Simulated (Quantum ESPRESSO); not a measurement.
# Core-hole calculation of the P L₃ edge in SnP (Fm-3m), part 3 of 3

What does one-electron theory with a core hole give for the P L₃ edge of SnP (Fm-3m)?

Quantum ESPRESSO 7.5; X-ray absorption near-edge structure, plane-wave PAW LDA, one-electron final states by a Lanczos continued fraction.

So far. Step 8 (Spectrum with XCH, P atom 2): Main maxima below 24 eV (height): 0.4 eV (0.81), 10.3 eV (0.96), 12.7 eV (1.30), 15.8 eV (1.81), 17.5 eV (1.49), 21.0 eV (1.77) and 23.6 eV (2.41).  Step 8 (Spectrum with XCH, P atom 2): The total-energy difference is 129.28 eV.

**9. Another broadening**

The final state's lifetime shortens with energy, so measured features broaden above the edge; the saved Lanczos coefficients are redrawn with a width that grows.

File xspectra_plot.in:

```
&input_xspectra
   calculation='xanes_dipole', edge='L3'
   prefix='x', outdir='tmp', xiabs=2, xe0=10.2651
   xonly_plot=.true., x_save_file='xanes.sav'
   xniter=3000, xcheck_conv=20, xerror=0.005
   xcoordcrys=.false., xepsilon(1)=1, xepsilon(2)=0, xepsilon(3)=0
/
&plot
   xnepoint=413, xemin=-10, xemax=45, terminator=.true., cut_occ_states=.true.
   gamma_mode='variable', gamma_energy(1)=4, gamma_energy(2)=25, gamma_value(1)=0.3, gamma_value(2)=2.5
/
&pseudos
   filecore='../P.wfc'
/
&cut_occ
   cut_desmooth=0.1, cut_stepl=0.05, cut_stepu=0.05, cut_ierror=1e-5
/
6 6 6 0 0 0
```

Launch:

```console
> OMP_NUM_THREADS=1 xspectra.x -in xspectra_plot.in > xspectra_plot.out
```

Log:

```text
     [... banner and references ...]
Reading input_file
     -------------------------------------------------------------------------

     calculation: xanes_dipole

     xonly_plot: TRUE
        => only the spectrum plot

     main plot parameters:
        cut_occ_states: TRUE
        gamma_mode:  variable
        -> first, constant up to point ( 4.00, 0.30) [eV]
        -> then, linear up to point (25.00, 2.50) [eV]
        -> finally, constant up to xemax
        xemin [eV]: -10.00
        xemax [eV]:  45.00
        xnepoint:  413
[...]
xemin [eV]: -10.00
        xemax [eV]:  45.00
        xnepoint:  413
        energy-dependent broadening parameter:
         -> first, constant up to point ( 4.00, 0.30) [eV]
         -> then, linear up to point (25.00, 2.50) [eV]
         -> finally, constant up to xemax
        Core level energy [eV]:  -135.0
         (from electron binding energy of neutral atoms in X-ray data booklet)

     Cross-section successfully written in xanes.dat

     -------------------------------------------------------------------------
                                END JOB XSpectra
     -------------------------------------------------------------------------
[key lines of the parts left out:]
Fermi level [eV]:  10.6025
```

The job ended after 13 s (1 MPI rank of Intel Xeon Platinum 8259CL at 2.50GHz (Skylake/Cascade Lake), shared host; peak memory 0.07 GiB).

With a Lorentzian half width 0.3 eV up to 4 eV, rising linearly to 2.5 eV at 25 eV, the maxima are 0.4 eV (0.95), 3.1 eV (0.84), 4.6 eV (0.88), 16.0 eV (1.44) and 23.8 eV (1.74).

**10. Another broadening**

The saved Lanczos coefficients are redrawn with another constant width, to see how the features depend on it.

Changes to xspectra_plot.in since step 9:

```diff
@@ -9,3 +9,3 @@
    xnepoint=413, xemin=-10, xemax=45, terminator=.true., cut_occ_states=.true.
-   gamma_mode='variable', gamma_energy(1)=4, gamma_energy(2)=25, gamma_value(1)=0.3, gamma_value(2)=2.5
+   xgamma=0.15
 /
```

Log:

```text
     [... banner and references ...]
Reading input_file
     -------------------------------------------------------------------------

     calculation: xanes_dipole

     xonly_plot: TRUE
        => only the spectrum plot

     main plot parameters:
        cut_occ_states: TRUE
        gamma_mode:  constant
        -> using xgamma [eV]:  0.15
        xemin [eV]: -10.00
        xemax [eV]:  45.00
        xnepoint:  413
        xe0 [eV]:  10.265100 (energy zero read in input file)

     WARNING: variable ef_r is obsolete

[...]
Using the following parameters:
        xe0 [eV]:   10.2651
        the occupied states are elimintate from the spectrum
        xemin [eV]: -10.00
        xemax [eV]:  45.00
        xnepoint:  413
        constant broadening parameter [eV]:    0.150
        Core level energy [eV]:  -135.0
         (from electron binding energy of neutral atoms in X-ray data booklet)

     Cross-section successfully written in xanes.dat

     -------------------------------------------------------------------------
                                END JOB XSpectra
     -------------------------------------------------------------------------
[key lines of the parts left out:]
Fermi level [eV]:  10.6025
```

The job ended after 15 s (1 MPI rank; peak memory 0.07 GiB).

With a Lorentzian half width 0.15 eV, the maxima are 0.3 eV (1.28), 15.8 eV (2.10), 19.6 eV (1.87), 20.8 eV (1.92), 21.4 eV (1.90), 22.0 eV (1.84) and 23.6 eV (2.91).

**11. Spectrum with XCH, other settings, P atom 2**

Another set-up is tried: terminator from yes to no and limit of Lanczos steps from 3000 to 60.

File xspectra.in:

```
&input_xspectra
   calculation='xanes_dipole', edge='L3'
   prefix='x', outdir='tmp', xiabs=2, xe0=10.2651
   xonly_plot=.false., x_save_file='xanes.sav'
   xniter=60, xcheck_conv=20, xerror=0.005
   xcoordcrys=.false., xepsilon(1)=1, xepsilon(2)=0, xepsilon(3)=0
/
&plot
   xnepoint=413, xemin=-10, xemax=45, terminator=.false., cut_occ_states=.true.
   xgamma=0.4
/
&pseudos
   filecore='../P.wfc'
/
&cut_occ
   cut_desmooth=0.1, cut_stepl=0.05, cut_stepu=0.05, cut_ierror=1e-5
/
3 3 3 0 0 0
```

Launch:

```console
> OMP_NUM_THREADS=1 mpirun --oversubscribe --bind-to none -np 4 xspectra.x -nk 4 -in xspectra.in > xspectra.out
```

Log:

```text
     [... banner and references ...]
Reading input_file

     calculation: xanes_dipole

     xepsilon  [cartesian coordinates]:   1.000000   0.000000   0.000000

     xonly_plot: FALSE
        => complete calculation: Lanczos + spectrum plot

     filecore (core-wavefunction file): ../P.wfc

     main plot parameters:
        cut_occ_states: TRUE
        gamma_mode:  constant
        -> using xgamma [eV]:  0.40
        xemin [eV]: -10.00
        xemax [eV]:  45.00
        xnepoint:  413
        xe0 [eV]:  10.265100 (energy zero read in input file)

[...]
Results of STEP 1 successfully written in x_save_file
     x_save_file name:
     ->  xanes.sav
     x_save_file version:  2

     ... End STEP 1 ...

     ... Begin STEP 2 ...

     The spectrum is calculated using the following parameters:
        xe0 [eV]:   10.2651
        the occupied states are elimintate from the spectrum
        xemin [eV]: -10.00
        xemax [eV]:  45.00
        xnepoint:  413
        constant broadening parameter [eV]:    0.400
        Core level energy [eV]:  -135.0
         (from electron binding energy of neutral atoms in X-ray data booklet)

     Cross-section successfully written in xanes.dat

     ... End STEP 2 ...

                                END JOB XSpectra
```

It took 32 s on 4 MPI ranks; peak memory 0.15 GiB.

The run stopped without converging, so none of its numbers is a property of the system.

The fault put into the input: a short continued fraction without a terminator.

The first core-hole run, which has the sound setting, is the one that is kept.

**12. The atom with a core hole**

The transition-state run needs a data set with half a core electron removed.

File P.lda-n-kjpaw-2phch.ld1.in:

```
&input
   title='P', zed=15., rel=1, iswitch=3, dft='PZ',
   config='1s2 2s2 2p5.5 3s2 3p3.5 3d-1'
/
&inputp
   file_pseudopw='P.lda-n-kjpaw-2phch.UPF', author='',
   lpaw=.true.,
   pseudotype=3,
   lloc=-1,
   rcloc=1.8,
   which_augfun='PSQ',
   rmatch_augfun_nc=.true.,
   nlcc=.true.,
   new_core_ps=.true.,
   rcore=1.5,
   tm=.true.,
   zval=5.5,
   lgipaw_reconstruction=.true., use_paw_as_gipaw=.true.
/
6
3S  1  0  2.00  0.00  1.50  1.80  0.0
3S  1  0  0.00  6.00  1.50  1.80  0.0
3P  2  1  3.50  0.00  1.50  1.80  0.0
3P  2  1  0.00  3.00  1.50  1.80  0.0
3D  3  2  0.00  0.10  1.50  1.80  0.0
3D  3  2  0.00  0.30  1.50  1.80  0.0
```

Launch:

```console
> ld1.x < P.lda-n-kjpaw-2phch.ld1.in > P.lda-n-kjpaw-2phch.ld1.out
```

Log:

```text
     [... banner and references ...]
PAW data will be used for GIPAW calculation
     --------------------------- All-electron run ----------------------------

     P
     scalar relativistic calculation

     atomic number is 15.00
     dft =PZ   lsd =0 sic =0 latt =0  beta=0.20 tr2=1.0E-14
     Exchange-correlation= PZ
                           (   1   1   0   0   0   0   0)
     mesh =1147 r(mesh) = 101.18493 a.u. xmin = -7.00 dx = 0.01250
     1 Ry =  13.60569312 eV, c = 137.03599908

     n l     nl                  e(Ry)          e(Ha)          e(eV)
[...]
2 1     3P   1( 3.50)       -0.46617       -0.46617        0.00000

     eps = 4.8E-15  iter =  3

     Etot =    -677.027074 Ry,    -338.513537 Ha,   -9211.422608 eV
     Etotps =   -54.526723 Ry,     -27.263362 Ha,    -741.873861 eV

     Ekin =      21.267288 Ry,      10.633644 Ha,     289.356188 eV
     Encl =     -46.182765 Ry,     -23.091382 Ha,    -628.348527 eV
     Ehrt =      13.221007 Ry,       6.610503 Ha,     179.880963 eV
     Ecxc =     -42.832253 Ry,     -21.416126 Ha,    -582.762484 eV
     (Ecc =      -0.586162 Ry,      -0.293081 Ha,      -7.975144 eV)

     ---------------------- End of pseudopotential test ----------------------
```

The job ended after 1.7 s (1 MPI rank; peak memory 0.13 GiB).

**13. Supercell with HCH, P atom 2**

The holes are 5.6 Å apart. Half a hole is Slater's transition state, a compromise that weakens the attraction.

Changed against the first core-hole run: core hole from full to half.

File scf.in:

```
&control
   calculation='scf', prefix='x', pseudo_dir='../pp', outdir='tmp', tprnfor=.true.
/
&system
   ibrav=0, nat=8, ntyp=3, nbnd=47
   ecutwfc=47, ecutrho=280
   occupations='smearing', smearing='mv', degauss=0.015
   tot_charge=0.5
/
&electrons
   conv_thr=8.0e-08, electron_maxstep=120
   mixing_beta=0.5
/
ATOMIC_SPECIES
Sn 1.0 Sn.lda-dn-kjpaw.UPF
P0 1.0 P.lda-n-kjpaw-2phch.UPF
P 1.0 P.lda-n-kjpaw.UPF
CELL_PARAMETERS angstrom
  0.00000000 0.00000000 5.55867269
  5.55867269 0.00000000 0.00000000
  0.00000000 5.55867269 0.00000000
ATOMIC_POSITIONS crystal
Sn   0.50000000 0.50000000 0.50000000
Sn   0.50000000 0.00000000 0.00000000
Sn   0.00000000 0.00000000 0.50000000
Sn   0.00000000 0.50000000 0.00000000
P0   0.00000000 0.00000000 0.00000000
P    0.00000000 0.50000000 0.50000000
P    0.50000000 0.50000000 0.00000000
P    0.50000000 0.00000000 0.50000000
K_POINTS automatic
5 5 5 0 0 0
```

Launch:

```console
> OMP_NUM_THREADS=1 mpirun --oversubscribe --bind-to none -np 4 pw.x -nk 4 -in scf.in > scf.out
```

Log:

```text
     [... banner and references ...]
[banner, memory and clock lines left out]
using ibrav=0 with symmetry is DISCOURAGED, use correct ibrav instead

     G-vector sticks info

     bravais-lattice index     =            0
     lattice parameter (alat)  =      10.5044  a.u.
     unit-cell volume          =    1159.0706 (a.u.)^3
     number of atoms/cell      =            8
     number of atomic types    =            3
     number of electrons       =        76.00
     number of Kohn-Sham states=           47
     kinetic-energy cutoff     =      47.0000  Ry
     charge density cutoff     =     280.0000  Ry
     scf convergence threshold =      8.0E-08
     mixing beta               =       0.5000
     number of iterations used =            8  plain     mixing
     Exchange-correlation= SLA  PZ   NOGX NOGC
                           (   1   1   0   0   0   0   0)

     celldm(1)=  10.504369  celldm(2)=   0.000000  celldm(3)=   0.000000
     celldm(4)=   0.000000  celldm(5)=   0.000000  celldm(6)=   0.000000

     crystal axes: (cart. coord. in units of alat)
               a(1) = (   0.000000   0.000000   1.000000 )
               a(2) = (   1.000000   0.000000   0.000000 )
               a(3) = (   0.000000   1.000000   0.000000 )

     reciprocal axes: (cart. coord. in units 2 pi/alat)
               b(1) = (  0.000000  0.000000  1.000000 )
               b(2) = (  1.000000  0.000000  0.000000 )
               b(3) = (  0.000000  1.000000  0.000000 )

     PseudoPot. #1 for Sn:     Pseudo is Projector augmented-wave + core cor, Zval = 14.0

     ../pp/P.lda-n-kjpaw-2phch.UPF
     Pseudo is Projector augmented-wave + core cor, Zval =  5.5
[...]
iteration #  9     ecut=    47.00 Ry     beta= 0.50
     Davidson diagonalization with overlap
     ethr =  1.32E-10,  avg # of iterations =  2.0

     End of self-consistent calculation

          k = 0.0000 0.0000 0.0000 (  6355 PWs)   bands (ev):

   -11.4994 -11.4560 -11.4560 -11.4331 -11.4331 -11.4331 -11.4265 -11.4265
   -11.3950 -11.3886 -11.3886 -11.3886 -11.3767 -11.3767 -11.3767 -11.2615
   -11.2615 -11.2200 -11.2200 -11.2200  -3.2393  -0.6217   0.0094   0.0094
     3.9316   3.9316   3.9316   4.5688   4.6894   4.6894   6.4020   6.4020
     6.4020   6.6070   6.6070   6.6070   7.9498   8.6614   8.6614   8.6614
    12.6678  12.6678  12.6678  15.8847  15.9060  15.9060  15.9060

     [... bands of 9 further k-points ...]

     the Fermi energy is     9.9885 ev

!    total energy              =   -1940.52543307 Ry
     total all-electron energy =    -52100.097413 Ry
     estimated scf accuracy    <          1.2E-09 Ry
     smearing contrib. (-TS)   =       0.00115945 Ry
     internal energy E=F+TS    =   -1940.52659252 Ry

     The total energy is F=E-TS. E is the sum of the following terms:
     one-electron contribution =    -202.97818963 Ry
     hartree contribution      =     158.74008340 Ry
     xc contribution           =    -206.90289070 Ry
     ewald contribution        =    -447.63834781 Ry
     one-center paw contrib.   =   -1241.74724779 Ry

     convergence has been achieved in   9 iterations

     Forces acting on atoms (cartesian axes, Ry/au):

     atom    1 type  1   force =     0.00000000    0.00000000    0.00000000
     atom    2 type  1   force =     0.00000000    0.00000000    0.00000000
     atom    3 type  1   force =     0.00000000    0.00000000    0.00000000
[...]
atom    7 type  3   force =     0.00000000    0.00000000    0.00000000
     atom    8 type  3   force =     0.00000000    0.00000000    0.00000000

     Total force =     0.000000     Total SCF correction =     0.000000

     XML data file, charge density, pseudopotentials, collected wavefunctions
```

It took 35 s on 4 MPI ranks; peak memory 0.2 GiB.

Energy with the hole: -708857.937 eV, cores included.

**14. Spectrum with HCH, P atom 2**

Changed against the first core-hole run: core hole from full to half.

File xspectra.in:

```
&input_xspectra
   calculation='xanes_dipole', edge='L3'
   prefix='x', outdir='tmp', xiabs=2, xe0=9.9885
   xonly_plot=.false., x_save_file='xanes.sav'
   xniter=3000, xcheck_conv=20, xerror=0.005
   xcoordcrys=.false., xepsilon(1)=1, xepsilon(2)=0, xepsilon(3)=0
/
&plot
   xnepoint=413, xemin=-10, xemax=45, terminator=.true., cut_occ_states=.true.
   xgamma=0.4
/
&pseudos
   filecore='../P.wfc'
/
&cut_occ
   cut_desmooth=0.1, cut_stepl=0.05, cut_stepu=0.05, cut_ierror=1e-5
/
6 6 6 0 0 0
```

Launch:

```console
> OMP_NUM_THREADS=1 mpirun --oversubscribe --bind-to none -np 4 xspectra.x -nk 4 -in xspectra.in > xspectra.out
```

Log:

```text
     [... banner and references ...]
Reading input_file

     calculation: xanes_dipole

     xepsilon  [cartesian coordinates]:   1.000000   0.000000   0.000000

     xonly_plot: FALSE
        => complete calculation: Lanczos + spectrum plot

     filecore (core-wavefunction file): ../P.wfc

     main plot parameters:
        cut_occ_states: TRUE
        gamma_mode:  constant
        -> using xgamma [eV]:  0.40
        xemin [eV]: -10.00
        xemax [eV]:  45.00
        xnepoint:  413
        xe0 [eV]:   9.988500 (energy zero read in input file)

[...]
|-------------------------------------------------------------
        |   Norm of the initial Lanczos vector: 0.23050100E+00
[...]
!   => CONVERGED at iter    420 with error=  0.00322981
        |-------------------------------------------------------------
     [... 131 further k-points ...]
        ! k-point #    26:  ( 0.6667,  0.1667,  0.0000),  0.0093,   1
        |-------------------------------------------------------------
        |   Norm of the initial Lanczos vector: 0.23044423E+00
[...]
|   Estimated error at iter    420:   0.00998892
        |   Estimated error at iter    440:   0.00889157
```

Wall time 13 min (4 MPI ranks); peak memory 0.05 GiB.

The run was cut off at its time limit.

The time allowed ran out, so this step gives no result.

**15. Supercell with XCH, P atom 2**

Another set-up is tried: limit of SCF steps to 8.

Changes to scf.in since step 13:

```diff
@@ -4,9 +4,8 @@
 &system
-   ibrav=0, nat=8, ntyp=3, nbnd=47
+   ibrav=0, nat=8, ntyp=3, nbnd=48
    ecutwfc=47, ecutrho=280
    occupations='smearing', smearing='mv', degauss=0.015
-   tot_charge=0.5
 /
 &electrons
-   conv_thr=8.0e-08, electron_maxstep=120
+   conv_thr=8.0e-08, electron_maxstep=8
    mixing_beta=0.5
@@ -15,3 +14,3 @@
 Sn 1.0 Sn.lda-dn-kjpaw.UPF
-P0 1.0 P.lda-n-kjpaw-2phch.UPF
+P0 1.0 P.lda-n-kjpaw-2pch.UPF
 P 1.0 P.lda-n-kjpaw.UPF
```

Launch:

```console
> OMP_NUM_THREADS=1 mpirun --oversubscribe --bind-to none -np 4 pw.x -nk 4 -in scf.in > scf.out
```

Log:

```text
     [... banner and references ...]
[banner, memory and clock lines left out]
using ibrav=0 with symmetry is DISCOURAGED, use correct ibrav instead

     G-vector sticks info

     bravais-lattice index     =            0
     lattice parameter (alat)  =      10.5044  a.u.
     unit-cell volume          =    1159.0706 (a.u.)^3
     number of atoms/cell      =            8
     number of atomic types    =            3
     number of electrons       =        77.00
     number of Kohn-Sham states=           48
[...]
iteration #  7     ecut=    47.00 Ry     beta= 0.50
     Davidson diagonalization with overlap
     ethr =  6.21E-09,  avg # of iterations =  2.6

     total energy              =   -1942.24465942 Ry
     estimated scf accuracy    <       0.00000069 Ry

     iteration #  8     ecut=    47.00 Ry     beta= 0.50
     Davidson diagonalization with overlap
     ethr =  8.93E-10,  avg # of iterations =  2.4

     total energy              =   -1942.24465936 Ry
     estimated scf accuracy    <       0.00000030 Ry

     End of self-consistent calculation

     convergence NOT achieved after   8 iterations: stopping

     XML data file, charge density
```

Elapsed: 34 s, on 4 MPI ranks; peak memory 0.2 GiB.

The step limit was set too low: the run stopped before it met its threshold, however near it may have come, and gives no result to build on.

**16. What the core hole does**

Both curves are counted from their own zero, so only the shift of weight within the empty states shows.

```tsv
E (eV)	no hole	XCH
-2.0	0.06	0.05
-1.0	0.13	0.10
0.0	0.70	0.53
1.0	0.74	0.60
2.0	0.50	0.40
3.0	0.60	0.78
4.0	0.94	0.80
5.0	0.73	0.79
6.0	0.70	0.64
7.0	0.70	0.73
8.0	0.68	0.79
9.0	0.75	0.70
10.0	0.84	0.88
11.0	0.90	0.92
12.0	1.16	1.16
13.0	1.25	1.23
14.0	1.21	1.13
15.0	1.16	1.47
16.0	1.84	1.77
17.0	1.39	1.40
18.0	1.29	1.37
19.0	1.46	1.20
20.0	1.25	1.58
21.0	1.73	1.77
22.0	1.90	1.65
23.0	1.55	2.09
24.0	2.26	2.19
25.0	2.04	2.00
26.0	1.97	1.86
27.0	1.45	1.72
28.0	1.69	1.31
29.0	1.27	1.70
30.0	1.16	1.14
31.0	1.17	1.16
32.0	1.35	1.33
```

With each curve scaled to its own mean, the area from −2 to 6 eV with the hole is 4.4 against 4.7, and the centre of weight from −1 to 20 eV moves by +0.2 eV (first and strongest maxima below 20 eV: 0.4 eV (1.00), 13.2 eV (1.27), 15.9 eV (1.87) and 18.8 eV (1.49) without the hole, 0.4 eV (0.81), 12.7 eV (1.30), 15.8 eV (1.81) and 17.5 eV (1.49) with it), a small effect on these measures.

**17. Outcome**

| Quantity | Value |
| --- | --- |
| absorber and edge | P L₃, atom 2 of the ground-state input (counted from 1) |
| surroundings | 6 Sn at 2.78 Å (octahedral, site symmetry m-3m) |
| highest intensity below 16 eV | 15.8 eV above the zero, height 1.81 |
| photon energy of the zero, with the added terms | 128.1 eV (raw 129.3 eV; uncertain by a few eV) |

What this shows: The P L₃ edge of atom 2, with 6 Sn at 2.78 Å (octahedral, site symmetry m-3m), has its main maxima at 0.4 eV (0.81), 15.8 eV (1.81), 17.5 eV (1.49), 21.0 eV (1.77) and 23.6 eV (2.41) above the zero, which lies near 128 eV in photon energy (uncertain by a few eV) (Lorentzian half width 0.4 eV). With each curve scaled to its own mean, the area from −2 to 6 eV with the hole is 4.4 against 4.7, and the centre of weight from −1 to 20 eV moves by +0.2 eV (first and strongest maxima below 20 eV: 0.4 eV (1.00), 13.2 eV (1.27), 15.9 eV (1.87) and 18.8 eV (1.49) without the hole, 0.4 eV (0.81), 12.7 eV (1.30), 15.8 eV (1.81) and 17.5 eV (1.49) with it), a small effect on these measures. Only the L₃ part is meant: spin–orbit coupling of the core level isn't computed and the L₂ copy isn't added. The primitive cell holds an odd number of electrons, so a spin-paired run has to come out metallic; that is right for a metal, but some such compounds are magnetic or distorted insulators. The holes are only 5.6 Å apart, so the shape is probably not converged with cell size; no larger cell was run here. Lifetime broadening is put in by hand, and intensities beyond about 20 eV depend on it and on the partial waves. The structure is a computed Materials Project entry and may be a hypothetical form.

[Banner, clock and machine lines of the logs are left out without a mark of their own.]

[Logs are printed without paths, hosts, clocks, repeated set-up lines and the standing remarks that a program may print on its own settings, such as how far it seeks lower states.]

[Hosts, paths, dates, database ids (printed as entryN), source tags and the programs' standing remarks are cut or masked in the printed files.]

[Lists of maxima count a maximum above −3 eV only where it reaches 4 % of the highest in the window and stands out from its surroundings by 2 % of it (1.5 % where it reaches 55 %); shoulders and weaker maxima are passed over, and of the rest the first, up to two pre-edge ones and the few strongest are named.]
